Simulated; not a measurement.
# A Hubbard U under G0W0: Rb2CoAgF6 (Fm-3m)

Aim: G0W0 for Rb2CoAgF6 (Fm-3m) as the U on Ag d of the start is raised.

Program: an electronic-structure code. Level of theory: G0W0 on a series of starts, plane waves, PAW. Results are calculated unless marked as measured.

In doubt: one-shot GW on d or f shells is unsure, so the values of those runs are not to be relied on.

**1. The starting structure**

The structure is cubic, space group Fm-3m (No. 225). Conventional cell: a = 8.604 Å, b = 8.604 Å, c = 8.604 Å, α = 90.00°, β = 90.00°, γ = 90.00°. Rb has 12 F at 3.05 Å nearest. Nearest to Co lie 6 F at 1.90 Å. Nearest to Ag lie 6 F at 2.41 Å. Nearest to F lie 1 Co at 1.90 Å and 1 Ag at 2.41 Å and 4 Rb at 3.05 Å. Farther neighbours and most contacts between anions are not listed.

The cell and positions are those that the Materials Project relaxed with its own functionals (PBE, PBE+U or r2SCAN), kept fixed.

**2. Start PBE**

Now the one-shot GW correction: screening in the RPA, then the self-energy of the levels asked for. This step takes PAW set soft_1 files.

This step: G0W0 on PBE, plane waves, PAW; PAW set soft_1.

input.yaml

```yaml
crystal:
  lattice:
    - [0.0, 4.3018226235, 4.3018226235]
    - [4.3018226235, 0.0, 4.3018226235]
    - [4.3018226235, 4.3018226235, 0.0]
  atoms:
    - { symbol: Rb, position: [0.25, 0.25, 0.25] }
    - { symbol: Rb, position: [0.75, 0.75, 0.75] }
    - { symbol: Co, position: [0.0, 0.0, 0.0] }
    - { symbol: Ag, position: [0.5, 0.5, 0.5] }
    - { symbol: F, position: [0.220346, 0.220346, 0.779654] }
    - { symbol: F, position: [0.220346, 0.779654, 0.779654] }
    - { symbol: F, position: [0.779654, 0.779654, 0.220346] }
    - { symbol: F, position: [0.220346, 0.779654, 0.220346] }
    - { symbol: F, position: [0.779654, 0.220346, 0.779654] }
    - { symbol: F, position: [0.779654, 0.220346, 0.220346] }
kpoints:
  mp_grid: { grid: [2, 2, 2] }
hamiltonian:
  xc: pbe
  pseudopotentials: { kind: paw, paw: { folder: soft_1 } }
scf:
  occupations: { method: fixed }
gw:
  n_empty_bands: 664
  ecut_chi: 150.0
  qp_bands: [v3, c3]
  qp_kpoints: band_edges
  screening: { model: contour_deformation }
```

On the command line:

```
> dft run input.yaml --threads 2 --pin off --max-ram 92160MiB --backend cuda --events-out ev --progress --plain --runs-dir out --devices 1 --max-vram 13GiB
```

Numbers of over 12 decimals in the logs are rounded to 6 here.

Output:

```text
GPUs: using 1 of 1 available (devices: 1).
Engine: dft, x86_64-unknown-linux-gnu
Pseudopotentials: kind: paw
Pseudopotential: Rb, paw, valence charge 9, recommended cutoff 420 eV (normal), soft_1/Rb.paw
Pseudopotential: Co, paw, valence charge 17, recommended cutoff 420 eV (normal), soft_1/Co.paw
Pseudopotential: Ag, paw, valence charge 19, recommended cutoff 420 eV (normal), soft_1/Ag.paw
Pseudopotential: F, paw, valence charge 7, recommended cutoff 420 eV (normal), soft_1/F.paw
Functional definition: PBE
  parameter kappa = 0.804
  parameter beta = 0.066725
  exchange = pbe_x(kappa = kappa, mu = beta*pi^2/3)
  correlation = pbe_c(beta = beta)
device memory: the entry about to start is reckoned to put 2.7 GiB on a device that reports 70.7 GiB free (of which the cap on the GPU budget leaves the run 13.0 GiB)
GPU FFT provider: cuFFT
GPU libraries: cuBLAS 13.8.2, cuFFT 12.4.0, cuSOLVER 12.3.4
Crystal: 10 atoms, lattice volume = 159.216 Å³
Basis set: ecut = 420 eV, 3119 PW (Γ)
Bands: 58, of which v1, the nominal top of the filled ones, is band 48 counted from 1 (47 counted from 0)
Symmetry: 48 space group operations
Space group: Fm-3m (ITA 225), of the structure as read, at distance tolerance 5.4e-5 Å
k-points: 3 of 8
Non-local potential: Rb, projectors of the file, l = 0: 3, l = 1: 2, l = 2: 2
Non-local potential: Co, projectors of the file, l = 0: 3, l = 1: 2, l = 2: 3, l = 3: 1
Non-local potential: Ag, projectors of the file, l = 0: 3, l = 1: 2, l = 2: 2, l = 3: 1
Non-local potential: F, projectors of the file, l = 0: 2, l = 1: 2, l = 2: 1
PAW form: soft (Blöchl's): semilocal exchange-correlation on the pseudo side does not see the compensation charge
PAW one-centre angular grid: Rb, 110 points (default); XC on 64 Gauss nodes
PAW one-centre angular grid: Co, 590 points (default); XC on 64 Gauss nodes
PAW one-centre angular grid: Ag, 590 points (default); XC on 64 Gauss nodes
PAW one-centre angular grid: F, 110 points (default); XC on 64 Gauss nodes
Initial density: superposition of atomic densities (chi_scale 0.1, normalization cell, long waves kept (reshape's long-wave potential 0.02 eV rms))
Initial wavefunctions: pseudopotential atomic-orbital guess
GPU buffer pool allocated for 91125 grid points (all kernels)
GPU transforms: local potential and band sums: pruned to the plane-wave sphere, on 45×45×45
Functional: x = pbe(κ = 0.804, μ = 0.219515), c = pbe(β = 0.066725)
SCF iter   1: F=—  HF=-24130.867807 eV  |F-HF|=—  |Δ(HF+E_count)|=         —  Δρ=3.54e-1  dr2=1.62e2  ethr=3.10e-3  ⟨swp⟩=5.0  Hψ=548  notcnv=0  defer=24
preconditioner: auto → Resta (q_TF=auto, 2.508 Å⁻¹)  ε∞=4.9  [insulator: Δε(μ)=0.181 eV  Ē_g=12.951 eV  n_scr=50 (ndim 8)  ℏωp=25.7 eV  f_vac=0.025  ε∞_Penn≈4.9]
SCF iter   2: F=—  HF=-24151.567013 eV  |F-HF|=—  |Δ(HF+E_count)|=    2.07e1  Δρ=6.10e-1  dr2=5.75e2  ethr=3.10e-3  ⟨swp⟩=5.3  Hψ=536  notcnv=0  defer=22  recentre
SCF iter   3: F=—  HF=-24107.921275 eV  |F-HF|=—  |Δ(HF+E_count)|=    4.36e1  Δρ=8.46e-2  dr2=1.00e1  ethr=3.10e-3  ⟨swp⟩=3.0  Hψ=509  notcnv=0  defer=21
SCF iter   4: F=—  HF=-24106.346589 eV  |F-HF|=—  |Δ(HF+E_count)|=    1.57e0  Δρ=3.67e-2  dr2=1.66e0  ethr=3.10e-3  ⟨swp⟩=2.0  Hψ=231  notcnv=0  defer=24
SCF iter   5: F=—  HF=-24106.062383 eV  |F-HF|=—  |Δ(HF+E_count)|=   2.84e-1  Δρ=2.02e-2  dr2=4.44e-1  ethr=1.73e-3  ⟨swp⟩=2.0  Hψ=303  notcnv=0  defer=24
SCF iter   6: F=—  HF=-24106.048776 eV  |F-HF|=—  |Δ(HF+E_count)|=   1.36e-2  Δρ=8.38e-3  dr2=1.01e-1  ethr=4.62e-4  ⟨swp⟩=2.0  Hψ=216  notcnv=0  defer=24
SCF iter   7: F=—  HF=-24106.043858 eV  |F-HF|=—  |Δ(HF+E_count)|=   4.92e-3  Δρ=2.81e-3  dr2=1.66e-2  ethr=1.05e-4  ⟨swp⟩=2.0  Hψ=182  notcnv=0  defer=24
SCF iter   8: F=—  HF=-24106.042316 eV  |F-HF|=—  |Δ(HF+E_count)|=   1.54e-3  Δρ=1.08e-3  dr2=2.01e-3  ethr=1.73e-5  ⟨swp⟩=2.0  Hψ=181  notcnv=0  defer=24
[...]
SCF iter  14: F=-24106.041624 eV  HF=-24106.041624 eV  |F-HF|=3.03e-9  |Δ(HF+E_count)|=   7.98e-8  Δρ=2.45e-6  dr2=8.46e-9  ethr=1.04e-10  ⟨swp⟩=10.3  Hψ=607  notcnv=0
SCF 1 converged in 14 iterations: F = -24106.041624 eV  dr2 = 8.46e-9
[...]
device memory: the entry about to start is reckoned to put 3.4 GiB on a device that reports 67.1 GiB free (of which the cap on the GPU budget leaves the run 13.0 GiB)
NSCF: frozen V_eff on 3 k-points
[...]
device memory: the entry about to start is reckoned to put 4.0 GiB on a device that reports 67.0 GiB free (of which the cap on the GPU budget leaves the run 13.0 GiB)
NSCF: frozen V_eff on 3 k-points
G₀W₀ screening: q 1/3
[... further progress lines ...]
device memory: the entry about to start is reckoned to put 1.2 GiB on a device that reports 56.2 GiB free (of which the cap on the GPU budget leaves the run 13.0 GiB)
NSCF: frozen V_eff on 1 k-points
device memory: the entry about to start is reckoned to put 1.2 GiB on a device that reports 56.1 GiB free (of which the cap on the GPU budget leaves the run 13.0 GiB)
NSCF: frozen V_eff on 1 k-points
SCF converged after 14 iterations
Free energy (F): -24106.041624 eV
Harris-Foulkes:  -24106.041624 eV  (|F-HF|=3.03e-9)
Internal energy: -24106.041624 eV  (E = F + TS)
E sigma→0 (E₀):  -24106.041624 eV
Fermi energy:    5.563018 eV
--- Per-component energies (eV) ---
  E_band       = -1129.693593
  E_kinetic    = 2303.479517
  E_local      = -12587.443969  (includes V_loc(G=0)·N_el)
  E_nonlocal   = 1366.180661
  E_hartree    = 5262.340224
  E_xc         = -959.029326
  E_vxc        = -1167.430552  (∫ρ·V_xc dr)
  E_paw        = -12000.646104  (= ΣΔE_a)
  E_vpaw       = -1569.162536  (= ΣTr[D̂ρ^β])
  E_aug_tail   = 0.004491  (compensation charges beyond the density's cutoff)
  E_ewald      = -7490.927116
  E_smearing   = -0.000000  (= −TS)
  E_closure    = -0.000000  (closes the sum)
  Σ components = -24106.041624   (vs F -24106.041624, Δ=0.00e0)
--- Band table (eV) ---
  k-point 0: bands = [... 44 lower, 4.1861, 5.5630, 5.5630, 5.5630, 7.4318, 7.4318, 8.5140, 12.5523, ... 6 higher]
  k-point 1: bands = [... 44 lower, 4.7371, 5.4752, 5.5152, 5.5152, 7.0064, 7.0064, 9.7275, 11.8955, ... 6 higher]
  k-point 2: bands = [... 44 lower, 4.3494, 5.5198, 5.5548, 5.5548, 6.5021, 7.4335, 10.4134, 11.9846, ... 6 higher]
--- G₀W₀: contour deformation, 7 samples at zero and on the imaginary axis and 1 off it, 8 q-points, 664 empty bands' worth ---
  eigenvalues of the whole cell's RPA ε∞ on this k-mesh (on a slab, of 1 + 4πα/V) = 4.0579, 4.0579, 4.0579; static W/v taken at q = 0 is 0.246430
  gw.qp_kpoints: band_edges: 3 of 3 stored k-points solved, in 1 pass; an edge of the gap read off the rows below is read off those points alone
  `?` marks the rows in doubt; gw_qp.tsv's column doubts and the gw_qp event give each row's grounds
    ik  band        ε_KS         Σx   Σc(E_QP)       V_xc       Z   E_QP_lin       E_QP  E_QP is
     0    46      5.5630   -41.9496     8.7211   -32.8610  0.5875     5.1839     5.1956  root ?
     0    47      5.5630   -41.9496     8.7211   -32.8610  0.5875     5.1839     5.1956  root ?
     0    48      5.5630   -41.9496     8.7211   -32.8610  0.5875     5.1839     5.1956  root ?
     0    49      7.4318   -25.4265    -6.3315   -32.8875  0.5936     8.7146     8.5613  root ?
     0    50      7.4318   -25.4265    -6.3315   -32.8875  0.5936     8.7146     8.5613  root ?
     0    51      8.5140    -7.7887    -4.3563   -12.7086  0.7549     9.0952     9.0777  root
     1    46      5.4752   -42.0018     8.8865   -32.7985  0.5770     5.1490     5.1583  root ?
     1    47      5.5152   -42.0658     8.8634   -32.8721  0.5806     5.1752     5.1850  root ?
     1    48      5.5152   -42.0658     8.8634   -32.8721  0.5806     5.1752     5.1850  root ?
     1    49      7.0064   -23.9108    -7.1125   -32.3182  0.6079     8.4643     8.3013  root ?
     1    50      7.0064   -23.9108    -7.1125   -32.3182  0.6079     8.4643     8.3013  root ?
     1    51      9.7275    -9.6406    -4.4862   -14.8331  0.8078    10.5131    10.4338  root
     2    46      5.5198   -41.9318     8.7559   -32.8234  0.5835     5.1561     5.1673  root ?
     2    47      5.5548   -42.2247     8.8762   -33.0115  0.5831     5.2078     5.2178  root ?
     2    48      5.5548   -42.2247     8.8762   -33.0115  0.5831     5.2078     5.2178  root ?
     2    49      6.5021   -21.3892    -6.7334   -29.4154  0.6416     7.9137     7.7950  root ?
     2    50      7.4335   -25.4266    -6.3475   -32.9034  0.5930     8.7188     8.5628  root ?
     2    51     10.4134   -12.2434    -5.1421   -18.3580  1.9532    13.0797    11.3859  root ?
```

It took 17 s on 1 × NVIDIA H100 80GB HBM3 (shared by 6 runs) with 2 threads of AMD EPYC 7R13 (Zen 3), shared host; peak memory 1.4 GiB; 11 s of CPU time.

Reading the cycles: dr2 is the Hartree energy of the density residual (eV), the measure of convergence; HF is the Harris–Foulkes estimate of the energy, which meets the free energy F at convergence.

Numbers from this step:

- bands summed: 712
- RPA ε∞ on this mesh (eigenvalues): 4.058, 4.058, 4.058
- plane waves in the screening matrix: 645
- q-points in the mesh: 8
- G0W0 gap on the mesh: 2.577 eV
- k of the valence top: 0, -0.5, -0.5
- k of the conduction bottom: 0, -0.5, -0.5
- starting gap on the mesh: 0.9391 eV
- Z at the valence top: 0.5831
- Z at the conduction bottom: 0.6416
- least direct G0W0 gap on the computed points: 2.577 eV

The gap on the mesh goes from 0.94 eV to 2.58 eV, a correction of +1.64 eV. The program marks an edge row as in doubt. Between the two edge states, bare exchange in place of the xc potential would open the gap by 17.24 eV, and correlation takes back 15.61 eV.

**3. Start PBE+U(Ag-d,6)**

A Hubbard term shifts the chosen shell in the start, and with it the screening and the orbitals.

This step: G0W0 on PBE+U, plane waves, PAW; PAW set soft_1.

Edit input.yaml of step 2 so:

```diff
@@ -20,2 +20,5 @@
   xc: pbe
+  hubbard:
+    projectors: ortho-atomic
+    sites: [{ species: Ag, l: d, u_eff: 6.0 }]
   pseudopotentials: { kind: paw, paw: { folder: soft_1 } }
```

Output:

```text
GPUs: using 1 of 1 available (devices: 1).
[...]
GPU FFT provider: cuFFT
GPU libraries: cuBLAS 13.8.2, cuFFT 12.4.0, cuSOLVER 12.3.4
Crystal: 10 atoms, lattice volume = 159.216 Å³
Basis set: ecut = 420 eV, 3119 PW (Γ)
Bands: 58, of which v1, the nominal top of the filled ones, is band 48 counted from 1 (47 counted from 0)
Symmetry: 48 space group operations
[...]
k-points: 3 of 8
[...]
GPU buffer pool allocated for 91125 grid points (all kernels)
[...]
SCF iter   1: F=—  HF=-24130.663692 eV  |F-HF|=—  |Δ(HF+E_count)|=         —  Δρ=3.53e-1  dr2=1.62e2  ethr=3.10e-3  ⟨swp⟩=5.0  Hψ=548  notcnv=0  defer=24
[...]
SCF iter  13: F=-24105.846538 eV  HF=-24105.846538 eV  |F-HF|=7.52e-9  |Δ(HF+E_count)|=   8.12e-8  Δρ=5.00e-6  dr2=3.86e-8  ethr=1.04e-10  ⟨swp⟩=10.0  Hψ=689  notcnv=0
SCF 1 converged in 13 iterations: F = -24105.846538 eV  dr2 = 3.86e-8
[...]
Occupation matrices written to <dir>
[...]
0    46      5.3498   -42.0276     8.4887   -32.8707  0.6511     4.6496     4.6816  root
     0    47      5.3498   -42.0276     8.4887   -32.8707  0.6511     4.6496     4.6816  root
     0    48      5.3498   -42.0276     8.4887   -32.8707  0.6511     4.6496     4.6816  root
     0    49      7.1747   -24.8185    -6.2908   -32.9319  0.6610     9.0538     8.9973  root
     0    50      7.1747   -24.8185    -6.2908   -32.9319  0.6610     9.0538     8.9973  root
     0    51      8.5716    -7.6999    -4.0633   -12.6078  0.8222     9.4287     9.4161  root
     1    46      5.2910   -41.9947     8.5692   -32.7759  0.6457     4.6066     4.6415  root
     1    47      5.3328   -42.0447     8.5417   -32.8386  0.6487     4.6353     4.6685  root
[...]
2    48      5.3726   -42.1968     8.5537   -32.9718  0.6506     4.6702     4.7013  root
     2    49      6.3526   -21.4126    -6.5199   -29.7018  0.6999     8.2127     8.1219  root
     2    50      7.1766   -24.8269    -6.2959   -32.9479  0.6601     9.0555     9.0018  root
     2    51     10.4669   -11.8568    -4.9178   -17.9185  0.7345    11.6459    11.6109  root
[key lines of the parts left out:]
SCF converged after 13 iterations
Free energy (F): -24105.846538 eV
Fermi energy:    5.372586 eV
```

Elapsed: 17 s, on 1 × NVIDIA H100 80GB HBM3 (shared by 6 runs) with 2 threads; peak memory 1.5 GiB; 18 s of CPU time.

This step gave:

| Property | Result |
| --- | --- |
| bands summed | 712 |
| RPA ε∞ on this mesh (eigenvalues) | 2.924, 2.924, 2.924 |
| plane waves in the screening matrix | 645 |
| q-points in the mesh | 8 |
| G0W0 gap on the mesh | 3.421 eV |
| k of the valence top | 0, -0.5, -0.5 |
| k of the conduction bottom | 0, -0.5, -0.5 |
| starting gap on the mesh | 0.9800 eV |
| Z at the valence top | 0.6506 |
| Z at the conduction bottom | 0.6999 |
| least direct G0W0 gap on the computed points | 3.421 eV |

Against the run with 2×2×2 mesh, 664 empty bands, screening to 150 eV, PAW set soft_1 files on PBE, the gap moves by +0.84 eV, while the start moved by +0.04 eV.

**4. Start PBE+U(Ag-d,8)**

Edit input.yaml of step 3 so:

```diff
@@ -22,3 +22,3 @@
     projectors: ortho-atomic
-    sites: [{ species: Ag, l: d, u_eff: 6.0 }]
+    sites: [{ species: Ag, l: d, u_eff: 8.0 }]
   pseudopotentials: { kind: paw, paw: { folder: soft_1 } }
```

Output:

```text
GPUs: using 1 of 1 available (devices: 1).
[...]
GPU FFT provider: cuFFT
GPU libraries: cuBLAS 13.8.2, cuFFT 12.4.0, cuSOLVER 12.3.4
Crystal: 10 atoms, lattice volume = 159.216 Å³
Basis set: ecut = 420 eV, 3119 PW (Γ)
Bands: 58, of which v1, the nominal top of the filled ones, is band 48 counted from 1 (47 counted from 0)
Symmetry: 48 space group operations
[...]
k-points: 3 of 8
[...]
1    47      5.3044   -42.0395     8.4971   -32.8318  0.6565     4.5539     4.5938  root
[...]
2    48      5.3442   -42.1905     8.5081   -32.9641  0.6583     4.5890     4.6259  root
     2    49      6.3289   -21.4171    -6.4723   -29.7400  0.7068     8.2534     8.1794  root
     2    50      7.1324   -24.7238    -6.2806   -32.9369  0.6699     9.0992     9.0648  root
     2    51     10.4762   -11.7999    -4.8371   -17.8521  0.7532    11.7423    11.6913  root
[key lines of the parts left out:]
SCF converged after 13 iterations
Free energy (F): -24105.809995 eV
Fermi energy:    5.344232 eV
```

It took 16 s on 1 × NVIDIA H100 80GB HBM3 (shared by 6 runs) with 2 threads; peak memory 1.5 GiB; 12 s of CPU time.

Numbers from this step:

```yaml
bands_summed: 712
rpa_eps_infinity_on_this_mesh_eigenvalues: 2.820, 2.820, 2.820
plane_waves_in_the_screening_matrix: 645
g0w0_gap_on_the_mesh: 3.554 eV
k_of_the_valence_top: 0, -0.5, -0.5
k_of_the_conduction_bottom: 0, -0.5, -0.5
starting_gap_on_the_mesh: 0.9846 eV
least_direct_g0w0_gap_on_the_computed_points: 3.554 eV
```

Against the run with 2×2×2 mesh, 664 empty bands, screening to 150 eV, PAW set soft_1 files on PBE+U(Ag-d,6), the gap moves by +0.13 eV.

**5. Start PBE+U(Ag-d,10)**

Edit input.yaml of step 4 so:

```diff
@@ -22,3 +22,3 @@
     projectors: ortho-atomic
-    sites: [{ species: Ag, l: d, u_eff: 8.0 }]
+    sites: [{ species: Ag, l: d, u_eff: 10.0 }]
   pseudopotentials: { kind: paw, paw: { folder: soft_1 } }
```

Output:

```text
GPUs: using 1 of 1 available (devices: 1).
[...]
GPU FFT provider: cuFFT
GPU libraries: cuBLAS 13.8.2, cuFFT 12.4.0, cuSOLVER 12.3.4
Crystal: 10 atoms, lattice volume = 159.216 Å³
Basis set: ecut = 420 eV, 3119 PW (Γ)
Bands: 58, of which v1, the nominal top of the filled ones, is band 48 counted from 1 (47 counted from 0)
Symmetry: 48 space group operations
[...]
k-points: 3 of 8
[...]
1    47      5.2839   -42.0353     8.4677   -32.8266  0.6614     4.4972     4.5429  root
[...]
2    48      5.3238   -42.1856     8.4779   -32.9582  0.6631     4.5325     4.5742  root
     2    49      6.3117   -21.4205    -6.4432   -29.7665  0.7111     8.2801     8.2146  root
     2    50      7.0992   -24.6477    -6.2718   -32.9240  0.6763     9.1253     9.1036  root
     2    51     10.4833   -11.7592    -4.7748   -17.8040  0.7634    11.8032    11.7534  root
[key lines of the parts left out:]
SCF converged after 13 iterations
Free energy (F): -24105.780834 eV
Fermi energy:    5.323802 eV
```

Elapsed: 20 s, on 1 × NVIDIA H100 80GB HBM3 (shared by 6 runs) with 2 threads; peak memory 1.5 GiB.

This step gave:

```yaml
bands_summed: 712
rpa_eps_infinity_on_this_mesh_eigenvalues: 2.753, 2.753, 2.753
plane_waves_in_the_screening_matrix: 645
g0w0_gap_on_the_mesh: 3.640 eV
k_of_the_valence_top: 0, -0.5, -0.5
k_of_the_conduction_bottom: 0, -0.5, -0.5
starting_gap_on_the_mesh: 0.9879 eV
least_direct_g0w0_gap_on_the_computed_points: 3.640 eV
```

Against the run with 2×2×2 mesh, 664 empty bands, screening to 150 eV, PAW set soft_1 files on PBE+U(Ag-d,8), the gap moves by +0.09 eV.

**6. The series**

All with 2×2×2 mesh, 664 empty bands, screening to 150 eV, PAW set soft_1 files. Times are wall times on 1 × NVIDIA H100 80GB HBM3 (shared by 6 runs) with 2 threads of AMD EPYC 7R13 (Zen 3), shared host, good to a factor of about two.

```
U on Ag d (eV)  starting gap (eV)  G0W0 gap (eV)  shift (eV)  mean RPA ε∞  time
             0               0.94           2.58       +1.64         4.06  17 s
             6               0.98           3.42       +2.44         2.92  17 s
             8               0.98           3.55       +2.57         2.82  16 s
            10               0.99           3.64       +2.65         2.75  20 s
```

**7. What came out**

| Property | Result |
| --- | --- |
| PBE | start 0.94 eV, G0W0 2.58 eV |
| PBE+U(Ag-d,6) | start 0.98 eV, G0W0 3.42 eV |
| PBE+U(Ag-d,8) | start 0.98 eV, G0W0 3.55 eV |
| PBE+U(Ag-d,10) | start 0.99 eV, G0W0 3.64 eV |
| known limits | not at the basis limit; no spin polarisation; d shell near the gap, gap tends to lie low; d states lean on the start; no spin-orbit coupling; coarse k mesh |

**Reading.** From 0 to 10 eV the starting gap changes by +0.05 eV and the G0W0 gap by +1.06 eV, while the mean ε∞ goes from 4.06 to 2.75. The correction stays positive over the whole series, so no start here reproduces itself. Bands and cutoff are finite, so the gap is not at the basis limit. The miss can reach some tenths of an eV and take either sign; the mesh is an error of its own. The 2×2×2 mesh is coarse for this cell (its supercell is 12 Å along the shortest edge). The RPA ε∞ on it, from the PBE start, is 4.06; such meshes misread the long-range screening, most where the gap is narrow. The runs have no spin polarisation. For a closed low-spin shell that is the natural state; where a d or f shell is open it is a constraint, and the gap is then not the crystal's own. A d shell, filled or nearly so, lies near the gap. One-shot GW converges very slowly in bands there, not always from below, and on a semilocal start the gap tends to come out low; starts rich in exact exchange can overshoot instead. With d states at the gap, one-shot GW leans hard on its start. The many-body steps are scalar-relativistic: spin-orbit coupling is not in them. The program marks a band-edge row as in doubt, so the gap is less sure than its digits.

[Paths, hosts, dates, memory and timing lines, banners, echoed tables and standing remarks are left out of the program output.]

[Logs are printed without paths, hosts, clocks, repeated set-up lines and the standing remarks that a program may print on its own settings, such as how far it seeks lower states.]

[Runs of the session that timed out or met a known fault of the program may be left out.]

[Cells called generated may have been cut or substituted from an entry of the Crystallography Open Database or the Materials Project.]

[Hosts, paths, dates, database ids (printed as entryN), source tags and the programs' standing remarks are cut or masked in the printed files.]
